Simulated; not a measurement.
## Si_P in KPF6 (R-3): charge-transition levels and formation energies

Wanted: the transition levels of a substitutional impurity in KPF6 (R-3), from a cell of 64 host atoms with 1 P taken out and 1 Si put in.

Method: place-levels on PBEsol runs: charge-transition levels and formation energies with image-charge correction and potential alignment at the atomic sites.

## (1) Starting point

The cell holds 64 atoms: 8 K, 7 P, 48 F and 1 Si. Its edges and angles: a = 9.665 Å, b = 9.665 Å, c = 9.665 Å, α = 98.2°, β = 98.2°, γ = 98.2°. It derives from KPF6 (space group R-3). Nearest the centre at fractional (0.500, 0.500, 0.500): Si58 at 0.00 Å, F52 at 1.63 Å, F32 at 1.63 Å, F43 at 1.63 Å, F23 at 1.63 Å, F14 at 1.63 Å, F37 at 1.63 Å, K57 at 3.54 Å.

As a file:

```xyz
64
Lattice="7.3059 4.2181 4.7174 -7.3059 4.2181 4.7174 0.0000 -8.4361 4.7174" Properties=species:S:1:pos:R:3 pbc="T T T"
K     0.0000    0.0000    3.5380
P     0.0000    0.0000    0.0000
F    -2.4695    1.5192    3.3042
F    -0.0809   -2.8983    3.3042
F    -2.5505   -1.3791    3.7719
F     0.0809    2.8983    3.7719
F     2.4695   -1.5192    3.7719
F     2.5505    1.3791    3.3042
K     0.0000   -4.2181    5.8967
P     0.0000   -4.2181    2.3587
F    -2.4695   -2.6988    5.6629
F    -0.0809   -7.1163    5.6629
F    -2.5505   -5.5971    6.1306
F     0.0809   -1.3198    6.1306
F     2.4695   -5.7373    6.1306
F     2.5505   -2.8390    5.6629
K    -3.6529    2.1090    5.8967
P    -3.6529    2.1090    2.3587
F    -6.1225    3.6283    5.6629
F    -3.7339   -0.7893    5.6629
F    -6.2034    0.7300    6.1306
F    -3.5720    5.0073    6.1306
F    -1.1834    0.5898    6.1306
F    -1.1025    3.4881    5.6629
K    -3.6529   -2.1090    8.2554
P    -3.6529   -2.1090    4.7174
F    -6.1225   -0.5898    8.0216
F    -3.7339   -5.0073    8.0216
F    -6.2034   -3.4881    8.4893
F    -3.5720    0.7893    8.4893
F    -1.1834   -3.6283    8.4893
F    -1.1025   -0.7300    8.0216
K     3.6529    2.1090    5.8967
P     3.6529    2.1090    2.3587
F     1.1834    3.6283    5.6629
F     3.5720   -0.7893    5.6629
F     1.1025    0.7300    6.1306
F     3.7339    5.0073    6.1306
F     6.1225    0.5898    6.1306
F     6.2034    3.4881    5.6629
K     3.6529   -2.1090    8.2554
P     3.6529   -2.1090    4.7174
F     1.1834   -0.5898    8.0216
F     3.5720   -5.0073    8.0216
F     1.1025   -3.4881    8.4893
F     3.7339    0.7893    8.4893
F     6.1225   -3.6283    8.4893
F     6.2034   -0.7300    8.0216
K     0.0000    4.2181    8.2554
P     0.0000    4.2181    4.7174
F    -2.4695    5.7373    8.0216
F    -0.0809    1.3198    8.0216
F    -2.5505    2.8390    8.4893
F     0.0809    7.1163    8.4893
F     2.4695    2.6988    8.4893
F     2.5505    5.5971    8.0216
K     0.0000    0.0000   10.6141
Si    0.0000    0.0000    7.0761
F    -2.4695    1.5192   10.3803
F    -0.0809   -2.8983   10.3803
F    -2.5505   -1.3791   10.8480
F     0.0809    2.8983   10.8480
F     2.4695   -1.5192   10.8480
F     2.5505    1.3791   10.3803
```

Known beforehand: the electronic dielectric constant, (1.88, 1.88, 1.92), and the static one, (7.64, 7.64, 5.17), computed on the host (DFPT, PBEsol).

The cell's shortest repeat is 9.7 Å.

## (2) What was run first

A transition level is the Fermi level at which two charge states cost the same, so each charge needs its own total energy, at its own relaxed structure.

Random displacements of about 0.03 Å break the site symmetry at the start, so that the relaxation can reach a distorted minimum if there is one. Forces are taken at one point at (¼, ¼, ¼). The cell holds 1 electron more than the neutral one, with a uniform background that keeps it neutral on the whole.

One state's input; the others differ in charge, spin, start and seed, and in occupations where the table says so.

qm1.relax/input.yaml reads:

```yaml
crystal:
  lattice:
    - [3.65294298, 2.10902761, 2.35869557]
    - [-3.65294298, 2.10902761, 2.35869557]
    - [0.0, -4.21805522, 2.35869557]
  atoms:
    - { symbol: K, position: [0.5, 0.5, 0.5] }
    - { symbol: P, position: [0.0, 0.0, 0.0] }
    - { symbol: F, position: [0.24899483, 0.92503077, 0.22684005] }
    - { symbol: F, position: [0.22684005, 0.24899483, 0.92503077] }
    - { symbol: F, position: [0.07496923, 0.77315995, 0.75100517] }
    - { symbol: F, position: [0.77315995, 0.75100517, 0.07496923] }
    - { symbol: F, position: [0.75100517, 0.07496923, 0.77315995] }
    - { symbol: F, position: [0.92503077, 0.22684005, 0.24899483] }
  supercell: [2, 2, 2]
  defects: [{ substitution: { at: 57, symbol: Si } }]
total_charge: -1
basis:
  ecutwfc: 420
  xc_grid: 2
hamiltonian:
  xc: pbesol
kpoints:
  mp_grid: { grid: [1, 1, 1], shift: [0.25, 0.25, 0.25] }
scf:
  occupations: { method: fixed }
  max_iter: 80
output:
  forces: true
  charged_corrections: { epsilon: [1.88, 1.88, 1.92], static_epsilon: [7.64, 7.64, 5.17] }
relax:
  f_tol: 0.01
  max_steps: 80
  random_displacement: { amplitude: 0.03, seed: 8060 }
checkpoint:
  write: "../qm1.relax.run"
  compress: false
  write_wavefunctions: true
  write_every: 100000
```

The run is started by

```
$ dft run input.yaml --threads 2 --pin off --max-ram 3768MiB --backend cpu --events-out ev --progress --plain --runs-dir out
```

The run of this state that the levels use, under PBEsol:

qm1.point/input.yaml reads:

```yaml
crystal:
  checkpoint: "../qm1.relax.run"
  host: checkpoint
total_charge: -1
basis:
  ecutwfc: 420
  xc_grid: 2
hamiltonian:
  xc: pbesol
kpoints:
  mp_grid: { grid: [1, 1, 1], shift: [0.25, 0.25, 0.25] }
scf:
  occupations: { method: fixed }
  max_iter: 80
output:
  forces: true
  eigenvalues: true
  charged_corrections:
    epsilon: [1.88, 1.88, 1.92]
    static_epsilon: [7.64, 7.64, 5.17]
    defect_position: [0.5, 0.5, 0.5]
  eigenstates: { localisation: true }
  populations: true
  band_densities: [{ bands: [v1, v1] }, { bands: [c1, c1] }]
  write_density: true
  write_potential: true
  volumetric_format: npy
checkpoint:
  read: "../qm1.relax.run"
  write: "../qm1.point.run"
  compress: false
  write_wavefunctions: false
  write_every: 100000
```

Relaxations under PBEsol at one point at (¼, ¼, ¼); times on 2 threads of Arm Neoverse V2, shared host:

```csv
charge,moment (μB),occupations,outcome,steps,largest displacement against the far atoms (Å),time
−1,0,fixed,converged,7,0.21,2.5 min
0,1,fixed,converged,10,0.11,11 min
```

Single points under PBEsol at one point at (¼, ¼, ¼); times on 2 threads of Arm Neoverse V2, shared host:

```csv
charge,moment (μB),occupations,outcome,time
−1,0,fixed,converged,24 s
0,1,fixed,converged,56 s
```

Distances (Å) from Si58 to the nearest atoms after relaxation with PBEsol:

```csv
charge,moment (μB),1.,2.,3.,4.,5.,6.
−1,0,F 1.71,F 1.71,F 1.71,F 1.71,F 1.71,F 1.71
0,1,F 1.69,F 1.69,F 1.69,F 1.69,F 1.69,F 1.69
```

## (3) Placing the levels, PBEsol

A charged cell interacts with its images and the background, and its potential has another zero than the host's. place-levels removes the first by a point-charge model, screened by the static dielectric constant since the ions have relaxed around the charge, and the second by comparing potentials at atoms far from the defect.

The host is a run of the defect-free crystal in the same cutoffs, grids and k-points, so that basis and sampling errors cancel in part in the differences. The host is run in a cell of 8 atoms on a matching mesh. Its band edges are searched through the zone by a band path, so the gap is smaller than, or equal to, that on the mesh. Chemical potentials are energies per atom of P (black phosphorus) and Si (diamond), run with the same functional and cutoff.

levels.point.yaml reads:

```yaml
host:
  run: host.point.run
states: [qm1.point.run, q0_M1.point.run]
geometry_from:
  qm1.point.run: qm1.relax.run
  q0_M1.point.run: q0_M1.relax.run
  host.point.run: host.relax.run
chemical_potentials:
  P:
    energy: -740.035931
    dataset: <sha256 of the dataset>
  Si:
    energy: -621.491642
    dataset: "<sha256 of the dataset>"
```

The run is started by

```
$ dft place-levels levels.point.yaml -- --threads 2 --pin off --max-ram 3768MiB
```

Numbers of over 12 decimals in the logs are rounded to 6 here.

The log of the run:

```text
(0/-1) 0.701 eV above the valence edge, 6.552 eV under the conduction edge
formation energy of charge 0: +0.815 eV with the Fermi level at the valence edge
formation energy of charge -1: +1.516 eV with the Fermi level at the valence edge
  edges by pbesol, gap 7.253 eV; the host is sampled to repeats of 14.61 Å
  the defect's cells are sampled to repeats of 14.61 Å, like sampling
  charge 0: +0.000 eV for its dipole among its images, +0.000 omitted
  charge -1: -56397.0266 eV with its correction of +0.291 eV, at epsilon [7.64, 7.64, 5.17], aligned at sites: +0.0275 eV, mean over 25 atomic sites at or beyond 4.83 Å from the defect at [0.5000, 0.5000, 0.5000], with +0.000000 for the charge's moments and [...]
  of states[1] (q0_M1.point.run): its alignment with the host at atomic sites is doubtful: the mean over the far sites moves by -0.0507 eV from their farther parts to their nearer, more than 0.05 eV. [...]
  of states[0] (qm1.point.run): how wide its charge is, is not read beside other atoms or cores, and a band state would take no correction. [...]
```

It took 0.12 s on 2 threads of Arm Neoverse V2, shared host.

Under PBEsol the gap is 7.25 eV, (0/−1) 0.70 eV.

Levels between the charges placed, in eV above the valence top:

```csv
,gap (eV),(0/−1)
PBEsol,7.25,0.70
```

Corrections by state:

```csv
charge,moment (μB),image terms and alignment (eV),band filling (eV),ε used,"over the lowest of its charge, as the program ranks them, band filling apart (eV)"
0,1.0,0.000,-,-,0.000
−1,0.0,0.291,-,"principal values (5.17, 7.64, 7.64)",0.000
```

From the program's caveats on the states, each cut to its opening words:

- charge 0 (1 μB): its alignment with the host at atomic sites is doubtful: the mean over the far sites moves by -0.0507 eV from their farther parts to their nearer, more than [...]
- charge 0 (1 μB): its displacements don't fall off away from the defect: farther atoms stand 0.085 Å off the host's places
- charge 0 (1 μB): flagged: stability check not made
- charge −1: how wide its charge is, is not read beside other atoms or cores, and a band state would take no correction
- charge −1: its alignment with the host at atomic sites is doubtful: the mean over the far sites moves by -0.1891 eV from their farther parts to their nearer, more than [...]

Chemical potentials of the elements' reference phases, run alike. Formation energies (elemental references), with the Fermi level at the valence top and at the conduction bottom (gap 7.25 eV):

```csv
charge,at valence top (eV),at conduction bottom (eV),correction included (eV)
0,0.81,0.81,0.00
−1,1.52,-5.74,0.29
```

```json
{"Fermi level (eV)": "0.00", "lowest formation energy (eV)": "0.81"}
{"Fermi level (eV)": "0.66", "lowest formation energy (eV)": "0.81"}
{"Fermi level (eV)": "1.32", "lowest formation energy (eV)": "0.20"}
{"Fermi level (eV)": "1.98", "lowest formation energy (eV)": "-0.46"}
{"Fermi level (eV)": "2.64", "lowest formation energy (eV)": "-1.12"}
{"Fermi level (eV)": "3.29", "lowest formation energy (eV)": "-1.78"}
{"Fermi level (eV)": "3.96", "lowest formation energy (eV)": "-2.44"}
{"Fermi level (eV)": "4.62", "lowest formation energy (eV)": "-3.10"}
{"Fermi level (eV)": "5.28", "lowest formation energy (eV)": "-3.76"}
{"Fermi level (eV)": "5.94", "lowest formation energy (eV)": "-4.42"}
{"Fermi level (eV)": "6.59", "lowest formation energy (eV)": "-5.08"}
{"Fermi level (eV)": "7.25", "lowest formation energy (eV)": "-5.74"}
```

## (4) place-levels, LDA

LDA on the same structure is run to see how far the result rests on the functional, though not on the errors that semilocal functionals share.

qm1.lda/input.yaml, as its differences from qm1.point/input.yaml of step 2:

```diff
@@ -8,3 +8,3 @@
 hamiltonian:
-  xc: pbesol
+  xc: lda
 kpoints:
@@ -12,3 +12,3 @@
 scf:
-  occupations: { method: fixed }
+  occupations: { method: fermi_dirac, width: 0.01 }
   max_iter: 80
@@ -28,4 +28,3 @@
 checkpoint:
-  read: "../qm1.relax.run"
-  write: "../qm1.point.run"
+  write: "../qm1.lda.run"
   compress: false
```

Run time: 45 s. Hardware: 2 threads; peak memory 1.5 GiB; 88 s of CPU time.

levels.lda.yaml reads:

```yaml
host:
  run: host.lda.run
states: [qm1.lda.run, q0_M1.lda.run]
geometry_from:
  qm1.lda.run: qm1.relax.run
  q0_M1.lda.run: q0_M1.relax.run
  host.lda.run: host.relax.run
chemical_potentials:
  P:
    energy: -725.958304
    dataset: <sha256 of the dataset>
  Si:
    energy: -608.647425
    dataset: "<sha256 of the dataset>"
```

The run is started by

```
$ dft place-levels levels.lda.yaml -- --threads 2 --pin off --max-ram 3768MiB
```

The log of the run:

```text
(0/-1) 0.636 eV above the valence edge, 6.381 eV under the conduction edge
formation energy of charge 0: +0.874 eV with the Fermi level at the valence edge
formation energy of charge -1: +1.509 eV with the Fermi level at the valence edge
  edges by lda, gap 7.016 eV; the host is sampled to repeats of 14.61 Å
[... the lines on each state left out ...]
```

Wall time 0.13 s (2 threads).

Under LDA the gap is 7.02 eV, (0/−1) 0.64 eV; the stage before (PBEsol) gave a gap of 7.25 eV and levels within 0.07 eV of these.

## (5) Another choice

The levels are placed again with one choice changed, to see how much they rest on it.

levels.try0.yaml is levels.point.yaml with these lines changed:

```diff
+epsilon: 500.0
+static_epsilon: 500.0
```

The run is started by

```
$ dft place-levels levels.try0.yaml -- --threads 2 --pin off --max-ram 3768MiB
```

The log of the run:

```text
(0/-1) 0.632 eV above the valence edge, 6.621 eV under the conduction edge
formation energy of charge 0: +0.815 eV with the Fermi level at the valence edge
formation energy of charge -1: +1.447 eV with the Fermi level at the valence edge
  edges by pbesol, gap 7.253 eV; the host is sampled to repeats of 14.61 Å
[... the lines on each state left out ...]
```

Elapsed: 0.12 s, on 2 threads of Arm Neoverse V2, shared host.

The change: a very large dielectric constant, which removes the point-charge term and changes the alignment.

Levels in eV above the valence top; the changed ones are not the defect's:

```csv
,gap (eV),(0/−1)
changed,7.25,0.63
as set up,7.25,0.70
```

The largest shift is 0.07 eV.

## (6) Cost and result

Levels between neighbouring charges, in eV above each run's own valence top:

```csv
,gap (eV),(0/−1),CPU time a state at this stage (restarts are quicker than cold starts)
"PBEsol, (¼, ¼, ¼)",7.25,0.70,79 s
"LDA on PBEsol structures, (¼, ¼, ¼)",7.02,0.64,3.6 min
```

## (7) Results

| Item | Value |
| --- | --- |
| gap of the host | 7.25 eV (PBEsol) |
| level (0/minus 1) | 0.70 eV above the valence top |
| lowest of the charges placed, just above the valence top (0.02 eV) | 0 |
| lowest of the charges placed, just below the conduction bottom (0.02 eV) | −1 |
| lowest formation energy at mid-gap of the charges run, elemental references | -2.11 eV |

What this shows: Of the charges placed (−1 and 0), the lowest changes at 0.70 eV (0/−1) above the valence top, in a gap of 7.25 eV. Charges above 0 and below −1 were not placed, so these runs say nothing of levels that involve them. States placed: 0 at 1 μB; −1 at 0 μB. Other spin states or structures, where not listed, weren't placed. Si is taken at its element; compounds, which aren't counted here, bound the chemical potentials and would shift these formation energies. The program doubts the alignment of potentials for at least one state, a sign that the cell is small. What this leaves open: one k-point off the zone centre stands for the whole zone; PBEsol makes the gap too small and tends to spread out bound carriers; where a gas molecule sets a chemical potential or the host's formation energy, its binding is uncorrected.

[Logs are printed without paths, hosts, clocks, repeated set-up lines and the standing remarks that a program may print on its own settings, such as how far it seeks lower states.]

[Hosts, paths, dates, database ids (printed as entryN), source tags and the programs' standing remarks are cut or masked in the printed files.]

[Where a table of states has a column of steps, it counts the stored structures, which are thinned; the runs took as many ionic steps or more.]

[A defect's name tells the site on which it was built; relaxed atoms can leave that site.]

[For some hosts the program warned that the k-mesh of the response run may be too coarse for force constants and the static dielectric constant; such warnings are not shown here.]
